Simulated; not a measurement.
# V_P in SrCd2P2 (P-3m1), charge +3, part 2 of 2

How does the lattice of SrCd2P2 (P-3m1) respond to V_P at charge +3, and which states lie at the filling edge? The model is a cell of 40 host atoms with 1 P taken out.

Plane-wave PAW DFT, PBEsol; relaxation and single points of a defect supercell at fixed charge in a uniform background.

So far: The structure; Relaxing the atoms, PBEsol.

**2. Relaxing the atoms, PBEsol (continued)**

Level of this step: plane-wave PAW DFT, PBEsol; relaxation of all atoms of a defect supercell at fixed charge in a uniform background.

The steps of the relaxation:

| step | energy less that of the first step (eV) | largest force component (eV/Å) |
| --- | --- | --- |
| 1 | 0.0000 | 0.8161 |
| 2 | -0.9676 | 0.3897 |
| 3 | -1.0550 | 0.2438 |
| 4 | -1.0971 | 0.0299 |
| 5 | -1.0983 | 0.0132 |

The atoms that moved most (Å, from the sites as typed, ahead of the random displacement, the mean shift of all atoms taken out):

| atom | dx | dy | dz | length |
| --- | --- | --- | --- | --- |
| Cd13 | 0.000 | 0.001 | 0.195 | 0.195 |
| Sr35 | 0.086 | -0.050 | 0.107 | 0.146 |
| Sr15 | -0.086 | -0.050 | 0.107 | 0.146 |
| Sr25 | 0.000 | 0.099 | 0.107 | 0.146 |
| P10 | 0.000 | 0.008 | -0.141 | 0.141 |
| P39 | -0.008 | -0.005 | -0.141 | 0.141 |
| P24 | 0.000 | 0.000 | -0.141 | 0.141 |
| P19 | 0.007 | -0.005 | -0.140 | 0.140 |

The relaxed structure:

```xyz
39
Lattice="8.6185 0.0000 0.0000 -4.3092 7.4638 0.0000 0.0000 0.0000 14.3685" Properties=species:S:1:pos:R:3 pbc="T T T"
Sr   -0.0018    0.0017    0.0575
Cd   -0.0013    2.5192    4.5007
Cd    2.1385    1.2378    2.6790
P     2.1486    1.2433    5.3907
P    -0.0021    2.5230    1.7144
Sr   -0.0015    0.0012    7.1379
Cd   -0.0021    2.4857   11.6482
Cd    2.1265    1.2299    9.8909
P     2.1339    1.2344   12.6422
P    -0.0019    2.4977    8.8551
Sr   -2.1421    3.7413    0.0045
Cd   -2.1304    6.2069    4.5004
Cd   -0.0015    4.9779    2.8136
P    -2.1271    6.2040    1.7149
Sr   -2.2426    3.6834    7.2883
Cd   -2.1595    6.2219   11.6495
Cd   -0.0020    4.9770    9.8585
P    -0.0018    4.9771   12.6063
P    -2.1490    6.2165    8.8561
Sr    4.3075   -0.0152    0.0044
Cd    4.3074    2.4897    4.4431
Cd    6.4764    1.2381    2.6794
P     6.4664    1.2436    5.3910
P     4.3071    2.4890    1.6710
Sr    4.3072    0.1005    7.2884
Cd    4.3070    2.4892   11.7364
Cd    6.4878    1.2299    9.8905
P     6.4811    1.2345   12.6416
P     4.3074    2.4889    8.9941
Sr    2.1381    3.7415    0.0048
Cd    2.1280    6.2073    4.5003
Cd    4.3077    4.9939    2.6791
P     4.3075    4.9827    5.3907
P     2.1237    6.2043    1.7154
Sr    2.2388    3.6832    7.2883
Cd    2.1552    6.2220   11.6490
Cd    4.3071    5.0071    9.8903
P     4.3073    4.9993   12.6431
P     2.1452    6.2165    8.8552
```

The largest force component ends at 0.0132 eV/Å, within the tolerance of 0.02 eV/Å. The energy fell by 1.10 eV, counted from the randomly displaced start.

The atoms nearest to the centre after the run:

| atom | distance (Å) |
| --- | --- |
| Cd13 | 2.556 |
| Cd2 | 2.606 |
| Cd31 | 2.608 |
| Cd12 | 2.610 |
| Sr35 | 3.219 |
| Sr15 | 3.222 |
| Sr25 | 3.222 |
| P10 | 4.276 |
| P39 | 4.276 |
| P19 | 4.279 |
| P4 | 4.307 |
| P33 | 4.308 |
| P23 | 4.308 |

**3. Single point on the relaxed structure**

The relaxed structure is kept and the sampling changed to a 2×2×2 shifted mesh. This run also reports how far each state near the gap is spread.

The sampling is now a 2×2×2 shifted mesh.

Contents of qp3.point/input.yaml:

```yaml
crystal:
  checkpoint: "../qp3.relax_smeared.run"
  host: checkpoint
total_charge: 3
basis:
  ecutwfc: 420
  xc_grid: 2
hamiltonian:
  xc: pbesol
kpoints:
  mp_grid: { grid: [2, 2, 2], shift: [0.5, 0.5, 0.5] }
scf:
  occupations: { method: fermi_dirac, width: 0.01 }
  max_iter: 100
output:
  forces: true
  eigenvalues: true
  charged_corrections:
    epsilon: [12.06, 12.06, 10.95]
    static_epsilon: [18.72, 18.72, 23.6]
    defect_position: [0.333333, 0.666667, 0.372837]
  eigenstates: { localisation: true }
  populations: true
  band_densities: [{ bands: [v1, v1] }, { bands: [c1, c1] }]
  write_density: true
  write_potential: true
  volumetric_format: npy
checkpoint:
  read: "../qp3.relax_smeared.run"
  write: "../qp3.point.run"
  compress: false
  write_wavefunctions: false
  write_every: 100000
```

On the command line:

```sh
$ dft run input.yaml --threads 4 --pin off --max-ram 6594MiB --backend cpu --events-out ev --progress --plain --runs-dir out
```

Numbers of over 12 decimals in the logs are rounded to 6 here.

The program printed:

```text
[...]
crystal.checkpoint: the structure is that of <dir>, a `relax` run, at its step 5: its result, under pbesol at a charge of 3 e; 39 atoms read, 0 with a starting moment; crystal.structure_sha256 for this input is
[...]
Crystal: 39 atoms, lattice volume = 924.281 Å³
Basis set: ecut = 420 eV, 18007 PW (Γ), exchange–correlation on 120×120×200 points (8 copies of the dense FFT grid, shifted against one another)
Bands: 284, of which v1, the nominal top of the filled ones, is band 236 counted from 1 (235 counted from 0)
Symmetry: 1 space group operations
[...]
k-points: 4 of 8 (time reversal used)
[...]
Stability of the state it starts from, as read at its close in the unpolarized treatment: not read negative (Ritz values of 1 − χ₀K, real part plus size of imaginary part, from 1.1 to 1.1, by its mixing steps under no symmetry)
[...]
iter 1 solved again at ethr=4.09e-4 eV; its pass at ethr=3.10e-3 eV (dr2=1.93e0 eV) is discarded
[...]
SCF iter  16: F=-170033.979079 eV  HF=-170033.979079 eV  |F-HF|=6.07e-8  |Δ(HF+E_count)|=   1.50e-8  Δρ=1.85e-6  dr2=8.67e-8  ethr=2.12e-11  ⟨swp⟩=19.0  Hψ=10116  notcnv=0
SCF 1 converged in 16 iterations: F = -170033.979079 eV  dr2 = 8.67e-8
[...]
SCF converged after 16 iterations
Free energy (F): -170033.979079 eV
[...]
Internal energy: -170033.968945 eV  (E = F + TS)
E sigma→0 (E₀):  -170033.974012 eV
Entropy (-TS):   -0.010134 eV (-0.260 meV/atom)
Fermi energy:    9.109113 eV
[...]
--- Forces (eV/Å), atoms counted from 1 ---
  atom   1  Sr    -0.03995736     0.02132998    -0.18306116
  atom   2  Cd    -0.01152394    -0.28835884    -0.16081425
  [... 7 atoms left out ...]
  atom  10  P      0.01939132    -0.06807997     0.81517278
  [... 1 atom left out ...]
  atom  12  Cd    -0.18624674     0.10611105    -0.14893258
  atom  13  Cd    -0.04236848     0.02123733    -0.30729881
  [... 1 atom left out ...]
  atom  15  Sr     0.03241414     0.02674263    -0.24263497
  [... 3 atoms left out ...]
  atom  19  P     -0.03333427     0.02001272     0.77718639
  [... 5 atoms left out ...]
  atom  25  Sr    -0.00553975    -0.04110992    -0.24341631
  [... 5 atoms left out ...]
  atom  31  Cd     0.24525890     0.15301369    -0.15926355
  [... 3 atoms left out ...]
  atom  35  Sr    -0.01459431     0.01024772    -0.25434529
  [... 3 atoms left out ...]
  atom  39  P      0.06851031     0.01791670     0.81500147
  max |Σ_I F_I| component: 2.47e-4 eV/Å
[...]
F Makov-Payne    = n/a  (the rows are of the electrons' constant alone; dft place-levels tells what screens the charge)
[...]
--- Band table (eV) ---
[...]
[... further k-points left out ...]
--- Löwdin populations: 39 sites ---
  site symbol       q [e]
     0     Sr      8.4440
     1     Cd     18.9852
  [... 7 atoms left out ...]
     9      P      6.4360
  [... 1 atom left out ...]
    11     Cd     18.9878
    12     Cd     18.9795
  [... 1 atom left out ...]
    14     Sr      8.4840
  [... 3 atoms left out ...]
    18      P      6.4434
  [... 5 atoms left out ...]
    24     Sr      8.4840
  [... 5 atoms left out ...]
    30     Cd     18.9848
  [... 3 atoms left out ...]
    34     Sr      8.4822
  [... 3 atoms left out ...]
    38      P      6.4360
  spilling = 0.013190 (of n_electrons = 472.000000)
--- Band densities, each state counted as filled ---
  window                                       electrons  max residual (eV)  cut levels
  bands: [v1, v1]                               2.000000             2.9e-9           0
  bands: [c1, c1]                               2.000000             6.9e-5           0
```

The job ended after 1.9 min (4 threads of Arm Neoverse V2, shared host; peak memory 4.6 GiB).

Reading the cycles: dr2 is the Hartree energy of the density residual (eV), the measure of convergence; HF is the Harris–Foulkes estimate of the energy, which meets the free energy F at convergence.

Under PBEsol at a 2×2×2 shifted mesh the largest force component on this structure is 1.00 eV/Å, so it isn't at rest in these settings.

From eigenstates.tsv, first k-point; energies on the run's zero. The participation number counts the atoms that a state is spread over, of 39; bands count from 0.

| spin | band | energy (eV) | occupation | participation | largest share on | share |
| --- | --- | --- | --- | --- | --- | --- |
| both | 231 | 8.506 | 2.00 | 23.0 | P28 | 0.09 |
| both | 232 | 8.587 | 2.00 | 20.3 | P24 | 0.11 |
| both | 233 | 8.621 | 2.00 | 17.9 | P18 | 0.12 |
| both | 234 | 8.701 | 2.00 | 23.1 | P24 | 0.08 |
| both | 235 | 8.881 | 2.00 | 25.7 | P18 | 0.07 |
| both | 236 | 9.120 | 0.50 | 23.4 | P5 | 0.08 |
| both | 237 | 10.121 | 0.00 | 10.4 | Cd31 | 0.19 |
| both | 238 | 10.843 | 0.00 | 12.3 | Cd12 | 0.18 |
| both | 239 | 11.141 | 0.00 | 20.9 | Sr25 | 0.11 |
| both | 240 | 11.516 | 0.00 | 34.7 | P24 | 0.05 |
| both | 241 | 11.562 | 0.00 | 32.9 | Sr35 | 0.06 |

Löwdin populations of the atoms near the centre, and their excess over far atoms of the same element, which can also hold differences between inequivalent host sites (the log counts sites from 0):

| atom | distance from the centre (Å) | electrons | excess |
| --- | --- | --- | --- |
| Cd13 | 2.56 | 18.979 | 0.139 |
| Cd2 | 2.61 | 18.985 | 0.145 |
| Cd31 | 2.61 | 18.985 | 0.145 |
| Cd12 | 2.61 | 18.988 | 0.148 |
| Sr35 | 3.22 | 8.482 | 0.036 |
| Sr15 | 3.22 | 8.484 | 0.037 |
| Sr25 | 3.22 | 8.484 | 0.037 |
| P10 | 4.28 | 6.436 | 0.042 |

Electrostatic potential energy in the ac plane at fractional y = 0.667, through the centre, with atoms of Cd and P within 0.45 Å of it. With pseudopotentials it is smooth inside the atoms' cores, unlike the true potential.

Ten even steps from '_' (-30 eV) to '@' (13 eV), each cell a mean:
```
@@%%%%%%@@@@@@@@@@@@@@@@%%%%%%%%@@@@@@@@@@@@@@@@
@@@@@@@@@@@@##====++%%@@@@@@@@@@@@@@##==--++%%@@
@@@@@@@@@@##..______==%%@@@@@@@@@@##..______==%%
@@@@@@@@@@%%--____..**@@@@@@@@@@@@%%==____::**@@
@@@@%%@@@@@@%%####%%@@@@@@@@%%@@@@@@@@%%##%%@@@@
@@@@@@@@@@@@%%####%%@@@@@@@@@@@@@@@@%%####%%@@@@
@@@@@@@@@@##==--::--**%%@@@@@@@@@@##==--::--**%%
@@@@@@@@@@**--....::==%%@@@@@@@@@@**--....::==%%
@@@@@@@@@@%%**==--==##@@@@@@@@@@@@%%**====++##@@
@@@@@@@@@@@@@@%%%%@@@@@@@@@@@@@@@@@@@@@@%%@@@@@@
@@%%%%@@@@@@@@@@@@@@@@@@@@@@%%@@@@@@@@@@@@@@@@@@
%%%%%%%%@@@@@@@@@@@@@@@@%%%%%%%%@@@@@@@@@@@@@@@@
@@%%%%%%@@@@@@@@@@@@@@@@@@%%%%%%@@@@@@@@@@@@@@@@
@@@@@@@@@@@@@@@@@@@@@@@@@@@@@@@@@@@@##++==**%%@@
@@@@@@@@@@@@@@@@@@@@@@@@@@@@@@@@@@##::______++%%
@@@@@@@@@@@@@@@@@@@@@@@@@@@@@@@@@@%%--____..**@@
@@@@%%@@@@@@@@@@@@@@@@@@@@%%%%@@@@@@%%####%%@@@@
@@@@@@@@@@@@%%****##%%@@@@@@@@@@@@@@%%####%%@@@@
@@@@@@@@@@##==::::--++%%@@@@@@@@@@##==--::--**%%
@@@@@@@@@@##--::..::++%%@@@@@@@@@@**--....::==%%
@@@@@@@@@@%%##++++**%%@@@@@@@@@@@@%%**======##@@
@@@@@@@@@@@@@@@@@@@@@@@@@@@@@@@@@@@@@@%%%%@@@@@@
@@@@%%@@@@@@@@@@@@@@@@@@@@@@%%@@@@@@@@@@@@@@@@@@
%%%%%%%%@@@@@@@@@@@@@@@@%%%%%%%%@@@@@@@@@@@@@@@@
```
Columns run along a (8.6 Å; values clipped at the 3rd and 97th percentile), rows up along c (14.4 Å). Atoms in or near the plane, at fractional coordinates: Cd at (0.33, 0.20), Cd at (0.33, 0.69), P at (0.33, 0.88), Cd at (0.83, 0.19), P at (0.83, 0.38), Cd at (0.84, 0.69), P at (0.83, 0.88).

Valence density in the ac plane at fractional y = 0.667, through the centre, with atoms of Cd and P within 0.45 Å of it. It is the smooth field of the valence electrons, not physical close to the nuclei.

Ten steps, logarithmic in the rise over the least value, from '0' (0 e/Å³) to '9' (20 e/Å³), each cell a mean:
```
000000111100000000111100
000001222221000011222221
100012321221100012321221
111112222221111112222221
111111122211111111122211
000001122210000001122210
000002578631000012578631
100013699852100012699851
111111466521111111356521
111111111111111110111101
011100000000011100000000
011000000000011000000000
000000000000000000011100
000000000000000001222221
100000000000000012321221
111000000000011112222221
111100000000011111122211
000001233210000001122210
000012689741000002578631
100112699841100112699852
111111345421111111466521
111110000000111110111100
011100000000011100000000
011100000000011000000000
```
Columns run along a (8.6 Å), rows up along c (14.4 Å). Atoms in or near the plane, at fractional coordinates: Cd at (0.33, 0.20), Cd at (0.33, 0.69), P at (0.33, 0.88), Cd at (0.83, 0.19), P at (0.83, 0.38), Cd at (0.84, 0.69), P at (0.83, 0.88).

From the caveats of place-levels on the PBEsol run of this state at a 2×2×2 shifted mesh, each cut to its opening words:

- charge +3: how wide its charge is, is not read beside other atoms or cores, and a band state would take no correction
- charge +3: a band-filling correction moves a carrier to the host's band edge, which changes its energy by -1.205 eV
- charge +3: its alignment with the host at atomic sites is doubtful: the mean over the far sites moves by +0.1307 eV from their farther parts to their nearer, more than [...]
- charge +3: the host's ions (past the first shell or, of a walk that freed a part, those that it held) aren't shown at rest: they stand up to 0.118 Å off their sites, 0.31 [...]
- charge +3: its sublattices stand up to 0.0507 Å off the host's, which by the two runs' forces adds about -0.17 eV to its energy against the host's, and moves the band [...]
- charge +3: its displacements don't fall off away from the defect: farther atoms stand 0.041 Å off the host's places

**4. Results**

```json
{"charge": "+3", "total moment": "none, the run has no spin polarisation", "energy gained in the first finished relaxation of this state as set up": "1.10 eV, from the randomly displaced start", "largest displacement from the ideal sites": "0.19 Å", "atoms nearest to the centre": "Cd 2.56, Cd 2.61, Cd 2.61, Cd 2.61, Sr 3.22, Sr 3.22, Sr 3.22 Å", "states at the filling edge": "filled in part"}
```

In words: At charge +3 the cell relaxes by 1.10 eV from its start (a figure that depends in part on that start) in its first finished relaxation; after the last one (PBEsol) atoms stand up to 0.19 Å from the ideal sites. place-levels (PBEsol) holds charge +3 at 0 μB, and puts (+3/+2) at 0.00 eV (with band filling) above the valence top, with a gap of 0.69 eV. The energy fell by 1.098 eV from the randomly displaced start; against the sites as typed, Cd13 ends farthest off, by 0.19 Å, once the mean shift is taken out. Under PBEsol at a 2×2×2 shifted mesh, some levels at the filling edge are filled in part, under a smearing of 0.01 eV. Under PBEsol at a 2×2×2 shifted mesh, the place-levels run that reads this state adds a band-filling term of -1.20 eV, which it does where it finds carriers beyond a band edge of the host. Fixed occupations did not converge here, and a width of 0.01 eV did. Limits: the images are only 8.6 Å apart; PBEsol makes the gap too small and tends to spread out bound carriers; spin–orbit coupling, which can matter with heavy atoms, is left out; force components of up to 1.00 eV/Å remain in a run at the final settings.

[Logs are printed without paths, hosts, clocks, repeated set-up lines and the standing remarks that a program may print on its own settings, such as how far it seeks lower states.]

[Hosts, paths, dates, database ids (printed as entryN), source tags and the programs' standing remarks are cut or masked in the printed files.]

[A defect's name tells the site on which it was built; relaxed atoms can leave that site.]

[For some hosts the program warned that the k-mesh of the response run may be too coarse for force constants and the static dielectric constant; such warnings are not shown here.]
